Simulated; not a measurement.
# Cost against accuracy in the optics of VO2 (model structure), part 2 of 2

Settings are changed, step by step, from a base run on VO2 (model structure). The structure is a model built here, which may or may not match a known phase.

DFT, PBE, plane-wave PAW, default files, scalar-relativistic, independent-particle optical response without local fields.

So far: Starting point; Relaxation; Spectrum; One more variant.

### Step 5. Sum at the mesh points, 26×26×1

How good is the plain sum over mesh points?

The input, input.yaml:

```yaml
crystal:
  lattice:
    - [2.7411403103, -3.1e-09, 0.0]
    - [-1.3705701525, 2.3738971456, 0.0]
    - [0.0, 0.0, 17.27]
  atoms:
    - { symbol: V, position: [0.0, 0.0, 0.5], spin: 2.0 }
    - { symbol: O, position: [0.3333333333, 0.6666666667, 0.5656526815] }
    - { symbol: O, position: [0.3333333333, 0.6666666667, 0.4343473185] }
magnetization:
  spin_polarized: true
kpoints:
  mp_grid: { grid: [15, 15, 1] }
scf:
  occupations: { method: fermi_dirac, width: 0.05 }
hamiltonian:
  xc: pbe
  pseudopotentials: { kind: paw }
output:
  optics:
    e_range: [0, 20]
    de: 0.05
    sigma: 0.05
    drude_damping: 0.05
    nscf_kmesh: { grid: [26, 26, 1] }
    kdotp_interpolation: "off"
    bands: { spectra_wanted_up_to: 20 }
```

Run with:

```bash
dft run input.yaml --threads 4 --pin off --max-ram 8192MiB --backend cpu --events-out ev --progress --plain --runs-dir out
```

Numbers of over 12 decimals in the logs are rounded to 6 here.

The program printed:

```text
[...]
Crystal: 3 atoms, lattice volume = 112.379 Å³
Basis set: ecut = 420 eV, 2199 PW (Γ)
Bands: 18, of which v1, the nominal top of the filled ones, is band 13 counted from 1 (12 counted from 0)
[...]
k-points: 27 of 225 (time reversal used)
[...]
SCF 1 converged in 12 iterations: F = -4048.611516 eV  dr2 = 9.49e-13
[...]
SCF converged after 12 iterations
Magnetization: 0.6697 μB (12.8348 up, 12.1652 down)
[...]
Free energy (F): -4048.611516 eV
[...]
Fermi energy:    -2.964106 eV
[...]
(head of the table of spectra)
# intraband_term = drude
# n_periodic_directions = 2
[...]
# eps1_interband_at_0_completed(xx yy zz) = 4.176437 4.176437 2.564477
# k_sum = mesh_points (output.optics.kdotp_interpolation: off)
# f_sum_interband_n_eff(xx yy zz) = 13.602375 13.602375 13.897375
# f_sum_interband_n_eff_momentum_only(xx yy zz) = 10.915896 10.915896 11.170873
# fermi_ev = -2.961285
# fermi_mp_grid = 26 26 1
# fermi_mp_shift = 0 0 0
# occupation_method = fermi_dirac
# smearing_width_ev = 5e-2
# intraband_participation_number = 126.175496 of 676 mesh points
# intraband_mesh_spread = 0.394875
# drude_damping_ev = 5e-2
[...]
# drude_plasma_energy_ev(xx yy zz) = 1.470206 1.470206 0.000000
# intraband_mesh_error_estimate(xx yy zz lowest highest) = -0.012103 -0.012103 none -0.012103 -0.012103
# f_sum_intraband_n_eff(xx yy zz) = 0.176168 0.176168 0.000000
# f_sum_n_eff(xx yy zz) = 13.778543 13.778543 13.897375 of n_electrons = 25.000000
```

Run time: 21 s. Hardware: 4 threads of AMD EPYC 9R45, shared host; peak memory 1.1 GiB.

Read-outs, printed or worked out from the files:

```
spectra valid up to : 27.05 eV
```

The sum runs over mesh points 0.10 Å⁻¹ apart with no interpolation, so peaks are partly noise of the mesh, and the Drude plasma energy, a sum over the Fermi surface, isn't converged.

The absorbance of the free sheet has structure finer than the step of the table below, so its rows give means over 0.5 eV, whole bins alone (the curve runs from 0.3 to 20 eV). Peaks (eV: height): base run 2.60: 11.8, 3.00: 8.20, 4.55: 11.8, 5.80: 17.8, 6.85: 16.1, 8.40: 6.59; sum at the mesh points, 26×26×1 2.55: 11.7, 4.60: 13.4, 5.75: 19.2, 5.90: 18.6, 6.20: 15.2, 6.65: 16.6, 6.85: 17.0.

The runs together. Absorbance of the free sheet against photon energy; means over each step:

```
photon energy (eV)  base run (%)  sum at the mesh points, 26×26×1 (%)
               1.0         0.102                                0.101
               1.5          1.90                                 1.76
               2.0          5.82                                 5.93
               2.5          9.22                                 9.26
               3.0          5.29                                 5.25
               3.5          1.67                                 1.68
               4.0          5.31                                 5.29
               4.5          9.60                                 9.49
               5.0          8.73                                 8.75
               5.5          13.2                                 13.3
               6.0          16.0                                 16.0
               6.5          13.2                                 13.1
               7.0          13.0                                 13.0
               7.5          8.85                                 8.87
               8.0          4.45                                 4.39
               8.5          4.16                                 4.17
               9.0          2.49                                 2.51
               9.5         0.839                                0.835
              10.0         0.392                                0.395
              10.5          2.71                                 2.78
              11.0          2.79                                 2.84
              11.5          2.90                                 2.74
              12.0          3.36                                 3.50
              12.5          3.42                                 3.46
              13.0          3.73                                 3.67
              13.5          3.84                                 3.65
              14.0          3.85                                 3.92
              14.5          3.27                                 3.22
              15.0          2.56                                 2.60
              15.5          2.48                                 2.39
              16.0          3.00                                 3.05
              16.5          2.66                                 2.66
              17.0          3.04                                 3.10
              17.5          3.62                                 3.46
              18.0          4.83                                 4.90
              18.5          5.22                                 5.21
              19.0          5.66                                 5.62
              19.5          7.76                                 7.80
```

### Step 6. Open boundary along the normal

Images of the sheet along the normal can still act on each other, so their distance or their coupling is changed.

input.yaml: that of step 5 with these lines changed.

```diff
@@ -9,2 +9,3 @@
     - { symbol: O, position: [0.3333333333, 0.6666666667, 0.4343473185] }
+  periodic: [true, true, false]
 magnetization:
@@ -24,4 +25,3 @@
     drude_damping: 0.05
-    nscf_kmesh: { grid: [26, 26, 1] }
-    kdotp_interpolation: "off"
+    nscf_kmesh: { grid: [27, 27, 1] }
     bands: { spectra_wanted_up_to: 20 }
```

The program printed:

```text
[...]
Crystal: 3 atoms, lattice volume = 184.383 Å³
Basis set: ecut = 420 eV, 3605 PW (Γ)
Bands: 18, of which v1, the nominal top of the filled ones, is band 13 counted from 1 (12 counted from 0)
[...]
k-points: 27 of 225 (time reversal used)
[...]
SCF 1 converged in 13 iterations: F = -4048.611628 eV  dr2 = 2.04e-13
[...]
SCF converged after 13 iterations
Magnetization: 0.6697 μB (12.8348 up, 12.1652 down)
[...]
Free energy (F): -4048.611628 eV
[...]
Fermi energy:    -7.623533 eV
[...]
(head of the table of spectra)
# intraband_term = drude
# n_periodic_directions = 2
[...]
# eps1_interband_at_0_completed(xx yy zz) = 2.935910 2.935910 1.953516
# k_sum = mesh_cells
# eps2_relative_error = 0.0015
# drude_weight_relative_error = 0.0031
# eps1_interband_at_0_relative_error = 0.0037
# f_sum_interband_n_eff(xx yy zz) = 13.594218 13.594218 13.865796
# f_sum_interband_n_eff_momentum_only(xx yy zz) = 10.911399 10.911399 11.147723
# fermi_ev = -7.621032
# fermi_mp_grid = 27 27 1
# fermi_mp_shift = 0 0 0
# occupation_method = fermi_dirac
# smearing_width_ev = 5e-2
# drude_damping_ev = 5e-2
[...]
# drude_plasma_energy_ev(xx yy zz) = 1.155107 1.155107 0.000000
# f_sum_intraband_n_eff(xx yy zz) = 0.178423 0.178423 0.000000
# f_sum_n_eff(xx yy zz) = 13.772641 13.772641 13.865796 of n_electrons = 25.000000
```

It took 35 s on 4 threads; peak memory 2.4 GiB.

Read-outs, printed or worked out from the files:

```
strongest absorbance peak : 5.815 eV
bands summed              : 62
spectra valid up to       : 27.11 eV
electrons in the f-sum    : 13.77
```

The absorbance of the free sheet has structure finer than the step of the table below, so its rows give means over 1 eV, whole bins alone (the curve runs from 0.3 to 20 eV). Peaks (eV: height): base run 2.6: 11.8, 3.0: 8.20, 4.5: 11.8, 5.8: 17.8, 6.8: 16.1, 8.4: 6.59; open boundary along the normal 2.6: 11.8, 3.0: 8.21, 4.5: 11.8, 5.8: 17.8, 6.8: 16.1, 8.4: 6.59, 13.8: 4.47.

The runs together. Table of absorbance of the free sheet by photon energy; means over each step:

```
photon energy (eV)  base run (%)  open boundary along the normal (%)
                 1         0.367                               0.367
                 2          5.84                                5.84
                 3          5.65                                5.65
                 4          5.07                                5.07
                 5          9.82                                9.82
                 6          14.9                                14.9
                 7          12.3                                12.3
                 8          5.64                                5.64
                 9          2.28                                2.28
                10         0.946                               0.947
                11          2.79                                2.80
                12          3.28                                3.32
                13          3.71                                3.63
                14          3.76                                3.88
                15          2.66                                2.51
                16          2.82                                2.91
                17          3.05                                3.00
                18          4.68                                4.65
                19          5.90                                6.09
```

The strongest peak stays at 5.82 eV, at 1.6 times the base run's time.

### Step 7. Biaxial strain, x +4.0 %, y +4.0 %

Deforming the cell changes overlaps and with them gaps and oscillator strengths.

input.yaml, the sections that differ from step 6:

```yaml
crystal:
  lattice:
    - [2.8507859227, -3.2e-09, 0.0]
    - [-1.4253929586, 2.4688530314, 0.0]
    - [0.0, 0.0, 17.27]
  atoms:
    - { symbol: V, position: [0.0, 0.0, 0.5], spin: 2.0 }
    - { symbol: O, position: [0.3333333333, 0.6666666667, 0.5656526815] }
    - { symbol: O, position: [0.3333333333, 0.6666666667, 0.4343473185] }
kpoints:
  mp_grid: { grid: [14, 14, 1] }
# magnetization, scf, hamiltonian, output: as in step 6
```

The program printed:

```text
[...]
Crystal: 3 atoms, lattice volume = 121.549 Å³
Basis set: ecut = 420 eV, 2409 PW (Γ)
Bands: 18, of which v1, the nominal top of the filled ones, is band 13 counted from 1 (12 counted from 0)
[...]
k-points: 24 of 196 (time reversal used)
[...]
SCF 1 converged in 12 iterations: F = -4048.441148 eV  dr2 = 2.93e-12
[...]
SCF converged after 12 iterations
Magnetization: 0.6753 μB (12.8376 up, 12.1624 down)
[...]
Free energy (F): -4048.441148 eV
[...]
Fermi energy:    -3.225851 eV
[...]
(head of the table of spectra)
# intraband_term = drude
# n_periodic_directions = 2
[...]
# eps1_interband_at_0_completed(xx yy zz) = 4.794473 4.794473 2.530256
# k_sum = mesh_cells
# eps2_relative_error = 0.0019
# drude_weight_relative_error = 0.0037
# eps1_interband_at_0_relative_error = 0.0037
# f_sum_interband_n_eff(xx yy zz) = 13.459611 13.459611 13.729712
# f_sum_interband_n_eff_momentum_only(xx yy zz) = 10.922280 10.922280 11.152629
# fermi_ev = -3.229177
# fermi_mp_grid = 27 27 1
# fermi_mp_shift = 0 0 0
# occupation_method = fermi_dirac
# smearing_width_ev = 5e-2
# drude_damping_ev = 5e-2
[...]
# drude_plasma_energy_ev(xx yy zz) = 1.314361 1.314361 0.000000
# f_sum_intraband_n_eff(xx yy zz) = 0.152288 0.152288 0.000000
# f_sum_n_eff(xx yy zz) = 13.611900 13.611900 13.729712 of n_electrons = 25.000000
```

It took 23 s on 4 threads; peak memory 2.3 GiB.

Read-outs, printed or worked out from the files:

```
magnetization                                       : 0.6753 μB
absolute magnetization                              : 0.7630 μB
site moments                                        : 0.5046, -0.01620, -0.01620 μB
strongest absorbance peak                           : 5.854 eV
peak absorbance                                     : 17.32 %
bands summed                                        : 51
spectra valid up to                                 : 27.88 eV
program's estimate of the k-sum error in Im epsilon : 0.19 %
electrons in the f-sum                              : 13.61
```

The atoms keep their fractional positions in the strained cell; they aren't relaxed.

The absorbance of the free sheet has structure finer than the step of the table below, so its rows give means over 0.5 eV, whole bins alone (the curve runs from 0.3 to 20 eV). Peaks (eV: height): base run 2.60: 11.8, 3.00: 8.20, 4.55: 11.8, 5.80: 17.8, 6.85: 16.1, 8.40: 6.59; biaxial strain, x +4.0 %, y +4.0 % 1.65: 8.83, 2.20: 10.8, 4.50: 10.7, 5.20: 17.1, 5.85: 17.3, 7.65: 7.46, 19.30: 9.13.

The runs together. Table of absorbance of the free sheet by photon energy; means over each step:

```
photon energy (eV)  base run (%)  biaxial strain, x +4.0 %, y +4.0 % (%)
               1.0         0.102                                   0.967
               1.5          1.90                                    5.32
               2.0          5.82                                    7.88
               2.5          9.22                                    3.18
               3.0          5.29                                    3.01
               3.5          1.67                                    5.38
               4.0          5.31                                    5.40
               4.5          9.60                                    8.92
               5.0          8.73                                    12.9
               5.5          13.2                                    15.4
               6.0          16.0                                    15.4
               6.5          13.2                                    10.0
               7.0          13.0                                    7.81
               7.5          8.85                                    4.90
               8.0          4.45                                    3.18
               8.5          4.16                                   0.719
               9.0          2.49                                   0.235
               9.5         0.839                                    1.54
              10.0         0.392                                    3.13
              10.5          2.71                                    3.04
              11.0          2.79                                    2.92
              11.5          2.90                                    3.12
              12.0          3.36                                    3.22
              12.5          3.42                                    3.52
              13.0          3.73                                    3.84
              13.5          3.84                                    3.35
              14.0          3.85                                    2.59
              14.5          3.27                                    2.25
              15.0          2.56                                    2.78
              15.5          2.48                                    2.52
              16.0          3.00                                    2.62
              16.5          2.66                                    3.02
              17.0          3.04                                    4.32
              17.5          3.62                                    4.67
              18.0          4.83                                    5.84
              18.5          5.22                                    6.90
              19.0          5.66                                    8.17
              19.5          7.76                                    7.07
```

The strongest peak goes from 5.82 to 5.85 eV, at about the same cost.

### Step 8. Summary of results

```
strongest absorbance peak : 5.82 eV
peak absorbance           : 17.8 %
```

**Reading.** In the base run the highest peak of the absorbance, the carriers’ rise at the lowest energies apart, is 17.8 % of normally incident light, at 5.82 eV (E ∥ x, up to 20 eV). The carriers' damping of 0.05 eV is typed, not computed; it shapes the response at the lowest energies. The magnetic state comes from one start and need not be the lowest. In the base run the cell is 17.3 Å high, and the in-plane polarisability is (ε − 1) times that height over 4π; a run in another cell uses its own height. The Fermi-Dirac width of 0.05 eV acts as an electron temperature of 580 K in the carriers' term.

[Logs are printed without paths, hosts, clocks, repeated set-up lines and the standing remarks that a program may print on its own settings, such as how far it seeks lower states.]

[Hosts, paths, dates, database ids (printed as entryN), source tags and the programs' standing remarks are cut or masked in the printed files.]
